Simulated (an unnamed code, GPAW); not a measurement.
**Optical spectrum of Ba3TiO (model structure), level by level**

Settings are changed, step by step, from a base run on Ba3TiO (model structure). The structure is a model built here, which may or may not match a known phase. It was built so: All Sn replaced by Ti and Sr replaced by Ba in the Pm-3m structure of Sr3SnO. The cell is first relaxed with the unnamed code.

Calculated with GPAW 26.7.0; DFT, PBE, plane-wave PAW (GPAW data sets), scalar-relativistic, RPA, optical limit.

This is a report of a sequence of runs, with most program output left out.

## Step 1: Set-up

It takes space group Pm-3m (No. 221, cubic). Conventional cell: a = 5.592 Å, b = 5.592 Å, c = 5.592 Å, α = 90.00°, β = 90.00°, γ = 90.00°. Ba has 2 O at 2.80 Å nearest. Nearest to Ti lie 12 Ba at 3.95 Å. Nearest to O lie 6 Ba at 2.80 Å. All Sn replaced by Ti and Sr replaced by Ba in the Pm-3m structure of Sr3SnO. Farther neighbours and most contacts between anions are not listed.

## Step 2: Relaxation

Spectra hang on bond lengths, so the cell is first brought to its minimum.

This step: DFT, PBE, plane-wave PAW, default files, scalar-relativistic, relaxation (unnamed code).

Input file input.yaml:

```yaml
crystal:
  lattice:
    - [5.59246582, 0.0, 0.0]
    - [0.0, 5.59246582, 0.0]
    - [0.0, 0.0, 5.59246582]
  atoms:
    - { symbol: Ba, position: [0.5, 0.5, 0.0] }
    - { symbol: Ba, position: [0.5, 0.0, 0.5] }
    - { symbol: Ba, position: [0.0, 0.5, 0.5] }
    - { symbol: Ti, position: [0.0, 0.0, 0.0] }
    - { symbol: O, position: [0.5, 0.5, 0.5] }
kpoints:
  mp_grid: { grid: [4, 4, 4] }
scf:
  occupations: { method: fermi_dirac, width: 0.05 }
hamiltonian:
  xc: pbe
output:
  forces: true
  stress: true
relax:
  f_tol: 0.02
  max_steps: 50
  cell: {}
```

Started as:

```bash
> dft run input.yaml --threads 1 --pin off --max-ram 4096MiB --backend cpu --events-out ev --progress --plain --runs-dir out
```

The job ended after 22 s (1 thread of Intel Xeon Platinum 8259CL at 2.50GHz (Skylake/Cascade Lake), shared host; peak memory 0.5 GiB).

Relaxation path:

```csv
step,energy less that of the first step (eV),largest force component (eV/Å),pressure (GPa),volume (Å³)
1,0.0000,0.0000,-1.61,174.91
2,-0.0603,0.0000,-0.04,164.53
3*,-0.0569,0.0000,-0.08,164.53
4,-0.0572,0.0000,0.01,164.04
5*,-0.0570,0.0000,0.00,164.04
```

Relaxation steps marked * repeat the geometry before them on a plane-wave basis chosen anew for their cell, so energy and pressure can jump there.

Forces are held to the 48 operations that the run works with; a distortion that breaks them can't arise in this run.

```csv
"conventional cell, symmetrised",before,after,change
a (Å),5.592,5.474,-2.1 %
b (Å),5.592,5.474,-2.1 %
c (Å),5.592,5.474,-2.1 %
volume (Å³/atom),34.98,32.81,-6.2 %
```

Final coordinates:

```cif
data_structure
_symmetry_space_group_name_H-M 'P 1'
_symmetry_Int_Tables_number 1
_cell_length_a 5.4742
_cell_length_b 5.4742
_cell_length_c 5.4742
_cell_angle_alpha 90.000
_cell_angle_beta 90.000
_cell_angle_gamma 90.000
_cell_volume 164.04
loop_
_atom_site_label
_atom_site_type_symbol
_atom_site_fract_x
_atom_site_fract_y
_atom_site_fract_z
_atom_site_occupancy
Ba1 Ba 0.50000 0.50000 0.00000 1
Ba2 Ba 0.50000 0.00000 0.50000 1
Ba3 Ba 0.00000 0.50000 0.50000 1
Ti4 Ti 0.00000 0.00000 0.00000 1
O5 O 0.50000 0.50000 0.50000 1
```

The relaxation ends with a pressure of 0.00 GPa.

## Step 3: Ground state

The self-consistent density comes first; it also tells whether there is a gap, which decides the occupations and the need for a Drude term.

This step: DFT, PBE, plane-wave PAW (GPAW data sets), scalar-relativistic, ground state (GPAW 26.7.0).

Input file gs.py:

```python
from ase import Atoms
from ase.dft.bandgap import bandgap
from gpaw import GPAW, PW, FermiDirac

atoms = Atoms(['Ba', 'Ba', 'Ba', 'Ti', 'O'],
              cell=[[5.474181970300, 0.000000000000, 0.000000000000],
                    [0.000000000000, 5.474181970300, 0.000000000000],
                    [0.000000000000, 0.000000000000, 5.474181970300]],
              scaled_positions=[[0.500000000000, 0.500000000000, 1.000000000000],
                                [0.500000000000, 0.000000000000, 0.500000000000],
                                [1.000000000000, 0.500000000000, 0.500000000000],
                                [0.000000000000, 0.000000000000, 0.000000000000],
                                [0.500000000000, 0.500000000000, 0.500000000000]],
              pbc=[True, True, True])
atoms.calc = GPAW(mode=PW(500), xc='PBE', kpts={'size': (4, 4, 4), 'gamma': True},
                  occupations=FermiDirac(0.05), maxiter=150, txt='gs.txt')
print('energy (eV)', atoms.get_potential_energy())
print('Fermi level (eV)', atoms.calc.get_fermi_level())
print('valence electrons', atoms.calc.get_number_of_electrons())
print('gap (eV)', bandgap(atoms.calc, output=None)[0])
print('direct gap (eV)', bandgap(atoms.calc, direct=True, output=None)[0])
atoms.calc.write('gs.gpw')
```

Started as:

```bash
> OMP_NUM_THREADS=1 python gs.py
```

This run has no spin polarisation, although Ti can carry a moment.

This step gave:

| Property | Result |
| --- | --- |
| energy | -19.35 eV |
| Fermi energy | 7.120 eV |
| electrons | 48 |

There are states at the Fermi level within the smearing, so the occupations stay smeared and the carriers get a Drude term.

## Step 4: Bands for the response

The response needs many more empty bands than the density does.

This step: DFT, PBE, plane-wave PAW (GPAW data sets), scalar-relativistic, bands at fixed density (GPAW 26.7.0).

Input file nscf.py:

```python
from ase.dft.bandgap import bandgap
from gpaw import GPAW, FermiDirac

calc = GPAW('gs.gpw').fixed_density(kpts={'size': (6, 6, 6), 'gamma': True}, nbands=83, convergence={'bands': 77},
                                    occupations=FermiDirac(0.05), txt='nscf.txt')
print('gap (eV)', bandgap(calc, output=None)[0])
print('direct gap (eV)', bandgap(calc, direct=True, output=None)[0])
print('top band over the Fermi level (eV)', min(calc.get_eigenvalues(kpt=k)[76] for k in range(len(calc.get_ibz_k_points()))) - calc.get_fermi_level())
calc.write('full.gpw', mode='all')
```

Started as:

```bash
> OMP_NUM_THREADS=1 python nscf.py
```

## Step 5: Dielectric function, RPA

Transitions between filled and empty bands, summed over the zone, give the optical response, so mesh, band count and broadening shape it.

The induced potential is part of this response.

This step: DFT, PBE, plane-wave PAW (GPAW data sets), scalar-relativistic, RPA, optical limit (GPAW 26.7.0).

Input file df.py:

```python
from gpaw.response.df import DielectricFunction

df = DielectricFunction('full.gpw', frequencies={'type': 'nonlinear', 'domega0': 0.03, 'omega2': 8},
                        ecut=50,
                        eta=0.15,
                        nbands=77,
                        rate=0.05,
                        txt='df.txt')
for direction in ['x']:
    df.get_dielectric_function(xc='RPA', direction=direction, filename=f'df_{direction}.csv')
```

Started as:

```bash
> OMP_NUM_THREADS=1 python df.py
```

Read-outs, printed or worked out from the files:

```
centre of weight of the strongest loss peak in the window : 9.604 eV
```

Sum at mesh points, not converged in k. Im ε, E ∥ x against photon energy; read off at these points:

```csv
photon energy (eV),"Im ε, E ∥ x"
0.5,58.5
1.0,27.4
1.5,17.0
2.0,7.49
2.5,6.70
3.0,3.90
3.5,3.52
4.0,2.85
4.5,2.35
5.0,2.83
5.5,2.36
6.0,2.14
6.5,2.28
7.0,1.64
7.5,1.86
8.0,1.78
8.5,1.24
9.0,0.819
9.5,0.812
10.0,0.680
10.5,0.609
11.0,0.453
11.5,0.513
12.0,0.626
12.5,0.695
13.0,0.781
13.5,0.560
14.0,0.662
14.5,0.731
```

## Step 6: ALDA kernel

ALDA on top of RPA lets exchange and correlation respond too.

This step: DFT, PBE, plane-wave PAW (GPAW data sets), scalar-relativistic, linear-response TDDFT with the ALDA kernel, optical limit (GPAW 26.7.0).

df.py: that of step 5 with these lines changed.

```diff
@@ -9,2 +9,2 @@
 for direction in ['x']:
-    df.get_dielectric_function(xc='RPA', direction=direction, filename=f'df_{direction}.csv')
+    df.get_dielectric_function(xc='ALDA', direction=direction, filename=f'df_{direction}.csv')
```

Started as:

```bash
> OMP_NUM_THREADS=1 python df.py
```

Read-outs, printed or worked out from the files:

```
centre of weight of the strongest loss peak in the window : 9.551 eV
```

The runs together. The Im ε by photon energy; read off at these points:

```csv
photon energy (eV),base run,ALDA kernel
0.5,58.5,59.6
1.0,27.4,27.7
1.5,17.0,16.4
2.0,7.49,7.44
2.5,6.70,6.82
3.0,3.90,3.98
3.5,3.52,3.66
4.0,2.85,2.97
4.5,2.35,2.47
5.0,2.83,2.96
5.5,2.36,2.38
6.0,2.14,2.15
6.5,2.28,2.35
7.0,1.64,1.66
7.5,1.86,1.84
8.0,1.78,1.80
8.5,1.24,1.24
9.0,0.819,0.833
9.5,0.812,0.838
10.0,0.680,0.692
10.5,0.609,0.609
11.0,0.453,0.442
11.5,0.513,0.512
12.0,0.626,0.628
12.5,0.695,0.691
13.0,0.781,0.781
13.5,0.560,0.607
14.0,0.662,0.761
14.5,0.731,0.877
```

The centre of weight of the strongest loss peak goes from 9.60 to 9.55 eV.

## Step 7: Local-field cutoff, 130 eV

The size of the dielectric matrix is changed.

This step: DFT, PBE, plane-wave PAW (GPAW data sets), scalar-relativistic, RPA, optical limit (GPAW 26.7.0).

Input file df.py:

```python
from gpaw.response.df import DielectricFunction

df = DielectricFunction('full.gpw', frequencies={'type': 'nonlinear', 'domega0': 0.03, 'omega2': 8},
                        ecut=130,
                        eta=0.15,
                        nbands=77,
                        rate=0.05,
                        txt='df.txt')
for direction in ['x']:
    df.get_dielectric_function(xc='RPA', direction=direction, filename=f'df_{direction}.csv')
```

Started as:

```bash
> OMP_NUM_THREADS=1 python df.py
```

This step gave:

- centre of weight of the strongest loss peak in the window: 9.669 eV

The runs together. Im ε against photon energy; read off at these points:

```csv
photon energy (eV),base run,"local-field cutoff, 130 eV"
0.5,58.5,57.7
1.0,27.4,26.5
1.5,17.0,17.3
2.0,7.49,7.61
2.5,6.70,6.72
3.0,3.90,3.89
3.5,3.52,3.51
4.0,2.85,2.85
4.5,2.35,2.34
5.0,2.83,2.79
5.5,2.36,2.31
6.0,2.14,2.03
6.5,2.28,2.10
7.0,1.64,1.57
7.5,1.86,1.94
8.0,1.78,1.81
8.5,1.24,1.33
9.0,0.819,0.845
9.5,0.812,0.829
10.0,0.680,0.687
10.5,0.609,0.617
11.0,0.453,0.455
11.5,0.513,0.510
12.0,0.626,0.626
12.5,0.695,0.695
13.0,0.781,0.783
13.5,0.560,0.562
14.0,0.662,0.656
14.5,0.731,0.718
```

The centre of weight of the strongest loss peak goes from 9.60 to 9.67 eV.

## Step 8: Tetrahedron sum

Another way to do the sum over the zone.

df.py: that of step 7 with these lines changed.

```diff
@@ -3,5 +3,6 @@
 df = DielectricFunction('full.gpw', frequencies={'type': 'nonlinear', 'domega0': 0.03, 'omega2': 8},
-                        ecut=130,
+                        ecut=50,
                         eta=0.15,
                         nbands=77,
+                        integrationmode='tetrahedron integration',
                         rate=0.05,
```

Started as:

```bash
> OMP_NUM_THREADS=1 python df.py
```

This step gave:

* centre of weight of the strongest loss peak in the window: 9.763 eV

The tetrahedron sum gives smoother curves; where it departs from the point sum, at least one of the two isn't converged on this mesh.

The runs together. Table of Im ε by photon energy; read off at these points:

```csv
photon energy (eV),base run,tetrahedron sum
0.5,58.5,70.8
1.0,27.4,31.9
1.5,17.0,19.6
2.0,7.49,8.04
2.5,6.70,6.91
3.0,3.90,4.52
3.5,3.52,3.38
4.0,2.85,2.55
4.5,2.35,2.51
5.0,2.83,3.08
5.5,2.36,2.32
6.0,2.14,2.15
6.5,2.28,2.27
7.0,1.64,1.65
7.5,1.86,1.90
8.0,1.78,1.71
8.5,1.24,1.31
9.0,0.819,0.969
9.5,0.812,0.778
10.0,0.680,0.692
10.5,0.609,0.572
11.0,0.453,0.468
11.5,0.513,0.525
12.0,0.626,0.625
12.5,0.695,0.631
13.0,0.781,0.788
13.5,0.560,0.617
14.0,0.662,0.649
14.5,0.731,0.714
```

The centre of weight of the strongest loss peak goes from 9.60 to 9.76 eV.

## Step 9: Coarser mesh, 4×4×4

A change of the response mesh tests the sum over the zone.

This step: DFT, PBE, plane-wave PAW (GPAW data sets), scalar-relativistic, bands at fixed density (GPAW 26.7.0).

nscf.py: that of step 4 with these lines changed.

```diff
@@ -3,3 +3,3 @@
 
-calc = GPAW('gs.gpw').fixed_density(kpts={'size': (6, 6, 6), 'gamma': True}, nbands=83, convergence={'bands': 77},
+calc = GPAW('gs.gpw').fixed_density(kpts={'size': (4, 4, 4), 'gamma': True}, nbands=83, convergence={'bands': 77},
                                     occupations=FermiDirac(0.05), txt='nscf.txt')
```

Started as:

```bash
> OMP_NUM_THREADS=1 python nscf.py
```

## Step 10: Dielectric function on the coarser mesh, 4×4×4

The spectrum is a sum over the zone, so the mesh is the first thing to converge.

This step: DFT, PBE, plane-wave PAW (GPAW data sets), scalar-relativistic, RPA, optical limit (GPAW 26.7.0).

df.py: that of step 8 with these lines changed.

```diff
@@ -6,3 +6,2 @@
                         nbands=77,
-                        integrationmode='tetrahedron integration',
                         rate=0.05,
```

Started as:

```bash
> OMP_NUM_THREADS=1 python df.py
```

Read-outs, printed or worked out from the files:

| Property | Result |
| --- | --- |
| centre of weight of the strongest loss peak in the window | 9.540 eV |

The sum runs over mesh points 0.29 Å⁻¹ apart with no interpolation, so peaks are partly noise of the mesh, and the Drude plasma energy, a sum over the Fermi surface, isn't converged.

The runs together. The Im ε by photon energy; read off at these points:

```csv
photon energy (eV),base run,"dielectric function on the coarser mesh, 4×4×4"
0.5,58.5,51.8
1.0,27.4,25.8
1.5,17.0,16.2
2.0,7.49,8.34
2.5,6.70,6.05
3.0,3.90,3.69
3.5,3.52,3.64
4.0,2.85,3.01
4.5,2.35,2.16
5.0,2.83,2.52
5.5,2.36,2.73
6.0,2.14,2.24
6.5,2.28,2.69
7.0,1.64,1.98
7.5,1.86,1.67
8.0,1.78,1.18
8.5,1.24,1.11
9.0,0.819,1.12
9.5,0.812,0.833
10.0,0.680,0.831
10.5,0.609,0.566
11.0,0.453,0.397
11.5,0.513,0.491
12.0,0.626,0.544
12.5,0.695,0.769
13.0,0.781,0.846
13.5,0.560,0.539
14.0,0.662,0.611
14.5,0.731,0.663
```

The centre of weight of the strongest loss peak goes from 9.60 to 9.54 eV.

## Step 11: The ladder

Results by setting:

```csv
no.,run,centre of weight of the strongest loss peak in the window (eV)
1,"dielectric function, RPA",9.604
2,ALDA kernel,9.551
3,"local-field cutoff, 130 eV",9.669
4,tetrahedron sum,9.763
5,"dielectric function on the coarser mesh, 4×4×4",9.540
```

## Step 12: What came out

- centre of weight of the strongest loss peak in the window, first axis: 9.60 eV

What this shows: The centre of weight of the loss peak moves most in “tetrahedron sum” (+2 %). It changes by under 1 % in “local-field cutoff, 130 eV”, “dielectric function on the coarser mesh, 4×4×4” and “ALDA kernel”. The carriers' damping of 0.05 eV is typed, not computed; it shapes the response at the lowest energies. The run has no spin polarisation; magnetic order or correlation, untested here, could change the spectrum. Spin-orbit coupling is left out although heavy atoms are present. In this version of GPAW the matrix elements of the optical limit are incomplete, which can lower ε − 1 by up to a tenth where first-row anions or d states rule, and shift it by more in d metals. GPAW's carrier term has the form −ωp²/(ω + i·rate)², which damps like twice the rate and fails at low energy, so the curves leave the lowest energies out. In the base run the sum runs over mesh points 0.19 Å⁻¹ apart with no interpolation, so peaks are partly noise of the mesh, and the Drude plasma energy, a sum over the Fermi surface, isn't converged.

[Machine, clock and banner lines and Python warnings are left out of the logs.]

[Logs are printed without paths, hosts, clocks, repeated set-up lines and the standing remarks that a program may print on its own settings, such as how far it seeks lower states.]

[Hosts, paths, dates, database ids (printed as entryN), source tags and the programs' standing remarks are cut or masked in the printed files.]
